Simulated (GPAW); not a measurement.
A computed Ti K-edge spectrum of one site in a crystal of Pd and Ti, with its zero at a photon energy of about 4947.5 eV (raw 4970.2 eV, less 22.7 eV of added terms; LDA puts this hole about 13 eV below PBE, itself good to a few eV). Method: GPAW, LDA, excited-electron core hole (neutral cell) in a small cell, dipole transitions, broadening that rises with energy.

Energy from the lowest empty level; intensity scaled to a mean of 1 over the first 20 eV:

```
E (eV)  intensity
  -2.0       0.00
  -1.0       0.00
   0.0       0.46
   1.0       0.48
   2.0       0.21
   3.0       0.55
   4.0       0.75
   5.0       0.72
   6.0       0.53
   7.0       0.51
   8.0       0.98
   9.0       1.18
  10.0       1.17
  11.0       1.30
  12.0       1.34
  13.0       1.34
  14.0       1.36
  15.0       1.42
  16.0       1.63
  17.0       1.57
  18.0       1.24
  19.0       0.93
  20.0       0.79
  21.0       0.79
  22.0       0.86
  23.0       0.95
  24.0       0.99
  25.0       0.94
  26.0       0.83
  27.0       0.74
  28.0       0.73
  29.0       0.79
  30.0       0.87
  31.0       0.91
  32.0       0.91
```

Question: What surroundings does the absorber have?

A K edge sees empty p states. The weak features of the first eV are p character mixed into the empty d bands; the main 4p edge lies above them. It is atom 2 of TiPd (Pm-3m), with 8 Pd at 2.75 Å and 6 Ti at 3.18 Å (cube and octahedron, as in bcc, site symmetry m-3m). Its main maxima below 30 eV lie at 0.5 eV (0.78), 4.5 eV (0.83), 8.9 eV (1.18), 16.4 eV (1.66) and 24.0 eV (0.99), with a pre-edge feature at 4.5 eV. A near-edge spectrum doesn't fix the structure by itself; it is matched against candidates. Quadrupole 1s→3d transitions, which feed the pre-edge, are not in the dipole spectrum. The holes are only 5.5 Å apart, so the shape is probably not converged with cell size; no larger cell was run here. The mesh is coarse (0.23 Å⁻¹ between points), so small maxima may be mesh ripples. Lifetime broadening is put in by hand, and intensities beyond about 20 eV depend on it and on the partial waves. The structure is a published determination, not relaxed.

Run times and hardware (GPAW, LDA, TiPd, cutoff 430 eV), all on 2 MPI ranks of Arm Neoverse V2, shared host:

| run | atoms | k-mesh | spectrum's k-mesh | empty bands | core hole | wall time |
| --- | --- | --- | --- | --- | --- | --- |
| SCF | 2 | 8×8×8 | – | – | – | 6.6 s |
| core-level spectrum | 8 | 6×6×6 | 6×6×6 | 120 | XCH | 5.7 min |

[Banner, clock and machine lines of the logs are left out without a mark of their own.]

[Logs are printed without paths, hosts, clocks, repeated set-up lines and the standing remarks that a program may print on its own settings, such as how far it seeks lower states.]

[Hosts, paths, dates, database ids (printed as entryN), source tags and the programs' standing remarks are cut or masked in the printed files.]

[Lists of maxima count a maximum above −3 eV only where it reaches 4 % of the highest in the window and stands out from its surroundings by 2 % of it (1.5 % where it reaches 55 %); shoulders and weaker maxima are passed over, and of the rest the first, up to two pre-edge ones and the few strongest are named.]
